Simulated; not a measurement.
# ZrH2 (Fm-3m): phonon inputs changed

Which inputs matter for the phonons of ZrH2 (Fm-3m), and which break the run?

Method: DFT PBEsol, scalar-relativistic, plane waves, norm-conserving pseudopotentials.

## 1. The structure

Symmetry: Fm-3m, No. 225, cubic system. The conventional cell has a = 4.764 Å, b = 4.764 Å, c = 4.764 Å, α = 90.00°, β = 90.00°, γ = 90.00°. Nearest to Zr lie 8 H at 2.06 Å. Nearest to H lie 4 Zr at 2.06 Å. Farther neighbours are not listed.

## 2. Response at finite wavevector

The cell comes from relaxations at this level that are not shown. Stability and thermal properties need the whole zone. Linear response on a 4×4×4 q mesh gives force constants as far as a supercell of that size would.

Contents of input.yaml:

```yaml
crystal:
  lattice:
    - [0.0, 2.3817559003, 2.3817559003]
    - [2.3817559003, 0.0, 2.3817559003]
    - [2.3817559003, 2.3817559003, 0.0]
  atoms:
    - { symbol: Zr, position: [0.0, 0.0, 0.0] }
    - { symbol: H, position: [0.75, 0.75, 0.75] }
    - { symbol: H, position: [0.25, 0.25, 0.25] }
kpoints:
  mp_grid: { grid: [16, 16, 16] }
hamiltonian:
  xc: pbesol
  pseudopotentials: { kind: nc }
scf:
  occupations: { method: methfessel_paxton, width: 0.15 }
output:
  eigenvalues: true
phonons:
  method: dfpt
  qmesh: [4, 4, 4]
  temperatures: { t_max: 1000, t_step: 50 }
  qpath:
    path:
      - [[0.0, 0.0, 0.0], [0.5, 0.0, 0.5], [0.625, 0.25, 0.625]]
      - [[0.375, 0.375, 0.75], [0.0, 0.0, 0.0], [0.5, 0.5, 0.5], [0.5, 0.25, 0.75], [0.5, 0.0, 0.5]]
    npoints: 10
```

The run is started by

```sh
$ dft run input.yaml --threads 4 --pin off --max-ram 7168MiB --backend cpu --events-out ev --progress --plain --runs-dir out
```

Numbers of over 12 decimals in the logs are rounded to 6 here.

Output:

```text
Warning: phonons: the dynamical matrix that this run interpolates holds no multipole term above the dipole-dipole one, and a site of this crystal is no centre of inversion, so its interpolated transverse optical and acoustic branches and sound speeds can stay off near Gamma, and the density of states and the thermodynamics with them. What a run solves at a wave vector of phonons.qpoints, Gamma apart, where the deck admits one, is free of this, and under fd what a larger phonons.supercell samples
Engine: dft, aarch64-unknown-linux-gnu
Pseudopotentials: kind: nc
Pseudopotential: Zr, nc, valence charge 12, recommended cutoff 897.975746 eV (normal), Zr.nc.paw (PseudoDojo's, or run here from an input of PseudoDojo's: the run reads no file of this project's for it)
Pseudopotential: H, nc, valence charge 1, recommended cutoff 979.609905 eV (normal), H.nc.paw (PseudoDojo's, or run here from an input of PseudoDojo's: the run reads no file of this project's for it)
Functional definition: PBEsol
  exchange = pbesol_x
  correlation = pbesol_c
Crystal: 3 atoms, lattice volume = 27.022 Å³
Basis set: ecut = 979.609905 eV, 1893 PW (Γ), exchange–correlation on 72×72×72 points (8 copies of the dense FFT grid, shifted against one another)
Bands: 11, of which v1, the nominal top of the filled ones, is band 7 counted from 1 (6 counted from 0)
Symmetry: 48 space group operations
k-points: 145 of 4096
Non-local potential: Zr, projectors of the file, l = 0: 2, l = 1: 2, l = 2: 2
Non-local potential: H, projectors of the file, l = 0: 2, l = 1: 1
Initial density: superposition of atomic densities (chi_scale 0.1, normalization cell, long waves kept (reshape's long-wave potential 0.00 eV rms))
Initial wavefunctions: pseudopotential atomic-orbital guess
Functional: x = pbesol(κ = 0.804, μ = 0.123457), c = pbesol(β = 0.046)
SCF iter   1: F=—  HF=-1410.594876 eV  |F-HF|=—  |Δ(HF+E_count)|=         —  Δρ=7.51e-2  dr2=1.46e0  ethr=3.10e-3  ⟨swp⟩=6.0  Hψ=10408  notcnv=0
preconditioner: auto → none  [metal: Δε(μ)=0.011 eV  Ē_g=8.561 eV  σ=0.150 eV  W_gap=0.06  n_scr=8 (ndim 8)  ℏωp=17.5 eV  f_vac=0.000  D(μ)=1.50/eV (n_scr^D=14)  sad-step TF]
SCF iter   2: F=—  HF=-1410.177044 eV  |F-HF|=—  |Δ(HF+E_count)|=   4.18e-1  S|Δr|=    0.00e0  Δρ=3.87e-2  dr2=4.12e-1  ethr=3.10e-3  ⟨swp⟩=2.2  Hψ=3378  notcnv=0
SCF iter   3: F=—  HF=-1410.013704 eV  |F-HF|=—  |Δ(HF+E_count)|=   1.63e-1  S|Δr|=    0.00e0  Δρ=3.23e-3  dr2=7.11e-4  ethr=2.95e-3  ⟨swp⟩=2.1  Hψ=2634  notcnv=0
SCF iter   4: F=—  HF=-1410.014169 eV  |F-HF|=—  |Δ(HF+E_count)|=   4.65e-4  S|Δr|=    0.00e0  Δρ=4.44e-4  dr2=2.58e-5  ethr=5.08e-6  ⟨swp⟩=2.2  Hψ=3750  notcnv=0
SCF iter   5: F=—  HF=-1410.014169 eV  |F-HF|=—  |Δ(HF+E_count)|=   5.19e-7  S|Δr|=    0.00e0  Δρ=1.04e-4  dr2=9.03e-7  ethr=1.85e-7  ⟨swp⟩=2.7  Hψ=2653  notcnv=0
SCF iter   6: F=—  HF=-1410.014170 eV  |F-HF|=—  |Δ(HF+E_count)|=   1.38e-6  S|Δr|=    0.00e0  Δρ=8.20e-6  dr2=1.59e-8  ethr=6.45e-9  ⟨swp⟩=2.1  Hψ=2495  notcnv=0
SCF iter   7: F=—  HF=-1410.014170 eV  |F-HF|=—  |Δ(HF+E_count)|=   3.80e-9  S|Δr|=    0.00e0  Δρ=1.15e-6  dr2=7.30e-11  ethr=1.14e-10  ⟨swp⟩=2.0  Hψ=2654  notcnv=0
SCF iter   8: F=-1410.014170 eV  HF=-1410.014170 eV  |F-HF|=4.55e-13  |Δ(HF+E_count)|=  7.50e-11  S|Δr|=    0.00e0  Δρ=1.54e-7  dr2=1.14e-12  ethr=1.00e-12  ⟨swp⟩=8.4  Hψ=10073  notcnv=0
SCF 1 converged in 8 iterations: F = -1410.014170 eV  dr2 = 1.14e-12
Initial density: read from a saved state, or passed on in memory by an earlier SCF of this step, an earlier step, the calling program or the single point that the run made first
iter 1 solved again at ethr=5.85e-8 eV; its pass at ethr=3.10e-3 eV (dr2=8.19e-6 eV) is discarded
SCF iter   1: F=—  HF=-1410.014171 eV  |F-HF|=—  |Δ(HF+E_count)|=         —  Δρ=2.34e-7  dr2=8.41e-12  ethr=5.85e-8  ⟨swp⟩=4.7  Hψ=16630  notcnv=0
eigensolver tolerance schedule: the retry pair's looser diagonalisation over-reported the residual by 973498.77 of it (diagonalisation noise at an unbounded share of the residual, at the tolerance the schedule requests for it); recorded, not acted on — ethr = c·dr2/N_el stays at c = 1.0e-1
preconditioner: auto → none  [metal: Δε(μ)=0.010 eV  Ē_g=7.897 eV  σ=0.150 eV  W_gap=0.06  n_scr=8 (ndim 8)  ℏωp=17.5 eV  f_vac=0.000  D(μ)=1.62/eV (n_scr^D=14)]
SCF iter   2: F=—  HF=-1410.014170 eV  |F-HF|=—  |Δ(HF+E_count)|=   5.65e-7  S|Δr|=    0.00e0  Δρ=1.36e-7  dr2=3.64e-12  ethr=1.00e-12  ⟨swp⟩=8.3  Hψ=8560  notcnv=0
SCF iter   3: F=-1410.014170 eV  HF=-1410.014170 eV  |F-HF|=2.27e-13  |Δ(HF+E_count)|=  4.55e-13  S|Δr|=    0.00e0  Δρ=8.65e-8  dr2=1.05e-12  ethr=1.00e-12  ⟨swp⟩=1.0  Hψ=3788  notcnv=0
SCF 2 converged in 3 iterations: F = -1410.014170 eV  dr2 = 1.05e-12
phonons: the bands overlap, so this run is a metal and interpolates without the dipole-dipole term. If the crystal is really an insulator or semiconductor, its LO-TO splitting is missing
NSCF: frozen V_eff on 145 k-points
WARN: eigensolver did not converge in 12 slots of this pass, the one above among them; of largest residual over every band (k=64): 1 band(s) unlocked (lowest unlocked band 10, counted from 0; max residual 1.46e-2 eV among the unlocked bands, 1.46e-2 eV over every band); of lowest unlocked band (k=30): band 10
NSCF: frozen V_eff on 349 k-points
DFPT response loops at q = (0, 0, 0) (fractional): preconditioner auto → Kerker (q_TF=auto, 2.445 Å⁻¹) (partly filled bands, converged f_vac=0.000); β = 1.00, the filter's whole step (`scf.mixing.beta` (0.50) is not read by the response loops under this deck's `scf.mixing.preconditioner`; to damp them name `kerker` or `kerker_dos`, under which they read `scf.mixing.beta`, and type it under 1.00, their step now; both keys bind the ground state too); Broyden in place of MSR1
NSCF: frozen V_eff on 4352 k-points
DFPT response loops at q = (0, 0, 0.25) (fractional): mixed as the last ones told, above
NSCF: frozen V_eff on 2196 k-points
DFPT response loops at q = (0, 0, -0.5) (fractional): mixed as the last ones told, above
NSCF: frozen V_eff on 2320 k-points
DFPT response loops at q = (0, 0.25, 0.25) (fractional): mixed as the last ones told, above
NSCF: frozen V_eff on 8192 k-points
DFPT response loops at q = (0, 0.25, -0.5) (fractional): mixed as the last ones told, above
phonons.qmesh, q = [0.0000, 0.2500, -0.5000]: its response loops start from zero, take more passes and end by a threshold: the memory limit or budget leaves too little room for the subspace of the ground state's own states beside the solves, or none could be made (phonons.method)
NSCF: frozen V_eff on 4352 k-points
DFPT response loops at q = (0, 0.25, -0.25) (fractional): mixed as the last ones told, above
NSCF: frozen V_eff on 1242 k-points
DFPT response loops at q = (0, -0.5, -0.5) (fractional): mixed as the last ones told, above
NSCF: frozen V_eff on 2320 k-points
DFPT response loops at q = (0.25, -0.5, -0.25) (fractional): mixed as the last ones told, above
SCF converged after 8 iterations
Stability not checked: this state was not tested for a lower state beside it, because cold or Methfessel-Paxton smearing, or corrected tetrahedra, fill the levels in a way that the test cannot read (fill_not_monotonic; see scf.lower_state_search)
Free energy (F): -1410.014170 eV
Harris-Foulkes:  -1410.014170 eV  (|F-HF|=4.55e-13)
Internal energy: -1410.012470 eV  (E = F + TS)
E sigma→0 (E₀):  -1410.013745 eV
Entropy (-TS):   -0.001700 eV (-0.567 meV/atom)
Fermi energy:    13.179639 eV
Step filling:    the computed levels leave a gap of 0.0069 eV = 0.0 smearing widths at the electron count; against every level under it full and every level over it empty, smearing changes F+E_penalty+E_count by -0.672 meV and its σ→0 estimate by -0.247 meV
--- Per-component energies (eV) ---
  E_band       = -103.389200
  E_kinetic    = 424.818200
  E_local      = -801.923910  (includes V_loc(G=0)·N_el)
  E_nonlocal   = 137.617033
  E_hartree    = 194.172529
  E_xc         = -291.470814
  E_vxc        = -252.245576  (∫ρ·V_xc dr)
  E_ewald      = -1073.225508
  E_smearing   = -0.001700  (= −TS)
  E_closure    = -0.000000  (closes the sum)
  Σ components = -1410.014170   (vs F -1410.014170, Δ=0.00e0)
--- Band table (eV; the first three rows and the last of 145) ---
  k-point 0: bands = [... 3 lower, -13.6809, 3.4394, 11.9253, 12.8316, 12.8316, 12.8316, 15.5269, 15.5269]
  k-point 1: bands = [... 3 lower, -13.6844, 3.5412, 11.1373, 12.8856, 12.8856, 13.7449, 15.4725, 15.4725]
  k-point 2: bands = [... 3 lower, -13.6944, 3.8330, 10.1744, 13.0266, 13.0266, 15.0663, 15.3530, 15.3530]
  k-point 144: bands = [... 3 lower, -13.9311, 7.5040, 7.5040, 10.8502, 14.2805, 17.2055, 18.6382, 18.6382]
--- Phonons (Γ-DFPT): 2 representative perturbations + reference (Σ response iterations 6) ---
  ASR residual: 2.042e-4 → 0.000e0 eV/Å²; symmetrization residual: 6.934e-7 eV/Å²
  ASR residual per site (eV/Å²): 2.04e-4 2.16e-6 2.16e-6
  Γ frequencies (cm⁻¹): 0.00 0.00 0.00 1083.02 1083.02 1083.02 1228.79 1228.79 1228.79
--- Phonons (arbitrary-q DFPT): 8 irreducible q on the 4×4×4 mesh ---
  q = [0.0000, 0.0000, 0.0000] (star 1, of the zone-centre solve; hermiticity 1.63e-7, symmetrization 3.13e-15): -0.00 -0.00 0.00 1083.02 1083.02 1083.02 1228.79 1228.79 1228.79
  q = [0.0000, 0.0000, 0.2500] (star 8, 2 solved perturbations on 2176 of 4096 k-point pairs; hermiticity 4.73e-8, symmetrization 3.32e-14, the responses' own estimated error 7.8e-6 eV/Å²): 60.16 60.16 162.23 1095.02 1095.02 1166.60 1221.69 1234.28 1234.28
  q = [0.0000, 0.0000, -0.5000] (star 4, 2 solved perturbations on 1098 of 4096 k-point pairs; hermiticity 3.24e-8, symmetrization 1.43e-8, the responses' own estimated error 7.7e-6 eV/Å²): 129.20 129.20 253.97 1122.76 1122.76 1178.98 1238.15 1238.15 1239.25
  q = [0.0000, 0.2500, 0.2500] (star 6, 4 solved perturbations in 3616 linear systems a pass and spin channel, the states on 1160 of 4096 k-point pairs; hermiticity 4.45e-8, symmetrization 3.56e-14, the responses' own estimated error 8.0e-6 eV/Å²): 83.10 83.10 174.69 1104.64 1104.64 1173.86 1210.70 1250.30 1250.30
  q = [0.0000, 0.2500, -0.5000] (star 24, 4 solved perturbations in 12544 linear systems a pass and spin channel, the states on 4096 of 4096 k-point pairs; hermiticity 6.66e-8, symmetrization 4.81e-15): 147.55 155.50 233.78 1142.87 1149.19 1157.21 1216.70 1226.67 1274.54
  q = [0.0000, 0.2500, -0.2500] (star 12, 4 solved perturbations in 6672 linear systems a pass and spin channel, the states on 2176 of 4096 k-point pairs; hermiticity 4.07e-8, symmetrization 4.68e-14, the responses' own estimated error 8.9e-6 eV/Å²): 98.44 160.35 211.21 1128.02 1133.50 1173.91 1222.03 1223.30 1256.23
  q = [0.0000, -0.5000, -0.5000] (star 3, 4 solved perturbations in 1940 linear systems a pass and spin channel, the states on 621 of 4096 k-point pairs; hermiticity 1.55e-9, symmetrization 7.75e-10, the responses' own estimated error 8.8e-6 eV/Å²): 165.06 165.06 258.20 1130.93 1195.79 1195.79 1202.41 1202.41 1272.42
  q = [0.2500, -0.5000, -0.2500] (star 6, 4 solved perturbations in 3498 linear systems a pass and spin channel, the states on 1160 of 4096 k-point pairs; hermiticity 1.24e-8, symmetrization 5.42e-9, the responses' own estimated error 8.2e-6 eV/Å²): 152.85 211.28 211.28 1122.26 1168.70 1192.45 1205.24 1205.24 1298.67
  sum rule: each row above includes the acoustic sum rule's correction from the zone centre's row sums; it moved no ω² by more than (0.78 cm⁻¹)²
  mesh force constants: q→R imaginary residual 1.62e-18; ASR residual 2.042e-4 → 0.000e0 eV/Å²; symmetrization residual 1.599e-14 eV/Å²
  interpolated dispersion: 62 rows × 9 modes
  density of states and harmonic sums: on the 24×24×24 q-mesh, interpolated from the force constants of a 4×4×4 supercell (no non-analytic term)
  largest difference from the sums on the solved wave vectors: F 1.03e-2 eV, S 1.22e-5 and C_V 2.09e-6 eV/K
  zero-point energy: 0.471650 eV/cell   skipped modes (ω ≤ 0): 22, of them read as no rigid motion or as one in doubt: 19 (2.402e-2 modes/cell left out, lowest -17.95 cm⁻¹)   left out of the sums: 2.69e-3 of the cell's modes: C_V's classical limit lies that fraction below 3 k_B per atom; for a crystal, a wire or a layer, F and S can be off by more, and a phonons.interpolated_qmesh denser along its periods is the remedy for the sampling
```

Elapsed: 30 min, on 4 threads of Arm Neoverse N1, shared host; peak memory 5.7 GiB.

Reading the cycles: dr2 is the Hartree energy of the density residual (eV), the measure of convergence; HF is the Harris–Foulkes estimate of the energy, which meets the free energy F at convergence.

This step gave:

| Property | Result |
| --- | --- |
| volume per atom | 9.007 Å³ |
| gap on the k-mesh | 0 eV |
| sum-rule residual before enforcement | 2.04e-4 eV/Å² |
| lowest frequency on the path | -17.35 cm⁻¹ |
| point group | m-3m |
| highest frequency on the path or at a solved wavevector | 1299 cm⁻¹ |
| highest optical mode at the zone centre (no LO-TO term) | 1229 cm⁻¹ |
| lowest optical zone-centre mode | 1083 cm⁻¹ |
| lowest mode on the q mesh (acoustic modes at Γ apart) | 60.16 cm⁻¹ |

Frequencies (cm⁻¹) solved at each irreducible wavevector; negative means imaginary. Frequencies by wavevector, by row:

| q in reciprocal lattice units | star | mode 1 | mode 2 | mode 3 | mode 4 | mode 5 | mode 6 | mode 7 | mode 8 | mode 9 |
| --- | --- | --- | --- | --- | --- | --- | --- | --- | --- | --- |
| 0 0 0 | 1 | 0 | 0 | 0 | 1083 | 1083 | 1083 | 1229 | 1229 | 1229 |
| 0 0 0.25 | 8 | 60.2 | 60.2 | 162.2 | 1095 | 1095 | 1167 | 1222 | 1234 | 1234 |
| 0 0 -0.5 | 4 | 129.2 | 129.2 | 254 | 1123 | 1123 | 1179 | 1238 | 1238 | 1239 |
| 0 0.25 0.25 | 6 | 83.1 | 83.1 | 174.7 | 1105 | 1105 | 1174 | 1211 | 1250 | 1250 |
| 0 0.25 -0.5 | 24 | 147.6 | 155.5 | 233.8 | 1143 | 1149 | 1157 | 1217 | 1227 | 1274 |
| 0 0.25 -0.25 | 12 | 98.4 | 160.3 | 211.2 | 1128 | 1134 | 1174 | 1222 | 1223 | 1256 |
| 0 -0.5 -0.5 | 3 | 165.1 | 165.1 | 258.2 | 1131 | 1196 | 1196 | 1202 | 1202 | 1272 |
| 0.25 -0.5 -0.25 | 6 | 152.8 | 211.3 | 211.3 | 1122 | 1169 | 1192 | 1205 | 1205 | 1299 |

Symmetry leaves 8 wavevectors to solve. The lowest mode among them, the acoustic zeros apart, lies at q = (0, 0, 0.25) and is real, 60.2 cm⁻¹. Between them the interpolated path dips to 17i cm⁻¹.

## 3. Test: listed wavevectors

The change under test: listed wavevectors. Wavevectors can be solved one by one, with no interpolation.

input.yaml, the sections that differ from step 2:

```yaml
phonons:
  method: dfpt
  qpoints: [[0.5, 0, 0], [0.5, 0.5, 0], [0.25, 0, 0]]
# crystal, kpoints, hamiltonian, scf, output: as in step 2
```

Output:

```text
[...]
Crystal: 3 atoms, lattice volume = 27.022 Å³
Basis set: ecut = 979.609905 eV, 1893 PW (Γ), exchange–correlation on 72×72×72 points (8 copies of the dense FFT grid, shifted against one another)
Bands: 11, of which v1, the nominal top of the filled ones, is band 7 counted from 1 (6 counted from 0)
Symmetry: 48 space group operations
k-points: 145 of 4096
[...]
SCF iter   1: F=—  HF=-1410.594876 eV  |F-HF|=—  |Δ(HF+E_count)|=         —  Δρ=7.51e-2  dr2=1.46e0  ethr=3.10e-3  ⟨swp⟩=6.0  Hψ=10408  notcnv=0
[...]
SCF iter   8: F=-1410.014170 eV  HF=-1410.014170 eV  |F-HF|=4.55e-13  |Δ(HF+E_count)|=  7.50e-11  S|Δr|=    0.00e0  Δρ=1.54e-7  dr2=1.14e-12  ethr=1.00e-12  ⟨swp⟩=8.4  Hψ=10073  notcnv=0
SCF 1 converged in 8 iterations: F = -1410.014170 eV  dr2 = 1.14e-12
NSCF: frozen V_eff on 145 k-points
[...]
SCF converged after 8 iterations
[...]
Free energy (F): -1410.014170 eV
[...]
Internal energy: -1410.012470 eV  (E = F + TS)
E sigma→0 (E₀):  -1410.013745 eV
Entropy (-TS):   -0.001700 eV (-0.567 meV/atom)
Fermi energy:    13.179639 eV
[...]
--- Band table (eV; the first three rows and the last of 145) ---
  k-point 0: bands = [... 3 lower, -13.6809, 3.4394, 11.9253, 12.8316, 12.8316, 12.8316, 15.5269, 15.5269]
  k-point 1: bands = [... 3 lower, -13.6844, 3.5412, 11.1373, 12.8856, 12.8856, 13.7449, 15.4725, 15.4725]
  k-point 2: bands = [... 3 lower, -13.6944, 3.8330, 10.1744, 13.0266, 13.0266, 15.0663, 15.3530, 15.3530]
  k-point 144: bands = [... 3 lower, -13.9311, 7.5040, 7.5040, 10.8502, 14.2805, 17.2055, 18.6382, 18.6382]
[...]
ASR residual: 2.042e-4 → 0.000e0 eV/Å²; symmetrization residual: 6.934e-7 eV/Å²
  ASR residual per site (eV/Å²): 2.04e-4 2.16e-6 2.16e-6
  Γ frequencies (cm⁻¹): 0.00 0.00 0.00 1083.02 1083.02 1083.02 1228.79 1228.79 1228.79
  non-analytic LO–TO correction: not included (Born effective charges unavailable; polar crystals: no LO–TO splitting at Γ)
--- Phonons (arbitrary-q DFPT): 3 explicit q-points ---
  q = [0.5, 0, 0] (2 solved perturbations on 1098 of 4096 k-point pairs; hermiticity 8.22e-9, symmetrization 1.11e-9, the responses' own estimated error 7.8e-6 eV/Å²): 129.20 129.20 253.97 1122.76 1122.76 1178.98 1238.15 1238.15 1239.25
  q = [0.5, 0.5, 0] (4 solved perturbations in 1940 linear systems a pass and spin channel, the states on 621 of 4096 k-point pairs; hermiticity 2.40e-9, symmetrization 8.64e-10, the responses' own estimated error 8.7e-6 eV/Å²): 165.06 165.06 258.20 1130.93 1195.79 1195.79 1202.41 1202.41 1272.42
[...]
```

Wall time 5.2 min (4 threads); peak memory 4.1 GiB; 15 min of CPU time.

Frequencies (cm⁻¹) solved at each listed wavevector; negative means imaginary. Points related by symmetry give equal rows. Frequencies by wavevector, by row:

| q in reciprocal lattice units | mode 1 | mode 2 | mode 3 | mode 4 | mode 5 | mode 6 | mode 7 | mode 8 | mode 9 |
| --- | --- | --- | --- | --- | --- | --- | --- | --- | --- |
| 0.5 0 0 | 129.2 | 129.2 | 254 | 1123 | 1123 | 1179 | 1238 | 1238 | 1239 |
| 0.5 0.5 0 | 165.1 | 165.1 | 258.2 | 1131 | 1196 | 1196 | 1202 | 1202 | 1272 |
| 0.25 0 0 | 60.2 | 60.2 | 162.2 | 1095 | 1095 | 1167 | 1222 | 1234 | 1234 |

Patterns of degenerate modes are one choice out of their space. Modes at Γ, with each element's share of the kinetic energy:

| mode | frequency (cm⁻¹) | symmetry | Zr % | H % |
| --- | --- | --- | --- | --- |
| 1 | 0.0 | acoustic | 98 | 2 |
| 2 | 0.0 | acoustic | 98 | 2 |
| 3 | 0.0 | acoustic | 98 | 2 |
| 4 | 1083.0 | T1u | 2 | 98 |
| 5 | 1083.0 | T1u | 2 | 98 |
| 6 | 1083.0 | T1u | 2 | 98 |
| 7 | 1228.8 | T2g | 0 | 100 |
| 8 | 1228.8 | T2g | 0 | 100 |
| 9 | 1228.8 | T2g | 0 | 100 |

Displacements in mode 4 (1083.0 cm⁻¹), the largest set to 1:
```
Zr1  0.00  0.00 -0.02
H2   0.00  0.00  1.00
H3   0.00  0.00  1.00
```

Displacements in mode 7 (1228.8 cm⁻¹), the largest set to 1:
```
Zr1  0.00  0.00  0.00
H2   0.00 -0.17 -1.00
H3   0.00  0.17  1.00
```

Solved one by one, the lowest modes are 129.2 cm⁻¹ at q = (0.5, 0, 0), 165.1 cm⁻¹ at q = (0.5, 0.5, 0) and 60.2 cm⁻¹ at q = (0.25, 0, 0).

[end of part 1 of 2]

[Logs are printed without paths, hosts, clocks, repeated set-up lines and the standing remarks that a program may print on its own settings, such as how far it seeks lower states.]

[Hosts, paths, dates, database ids (printed as entryN), source tags and the programs' standing remarks are cut or masked in the printed files.]
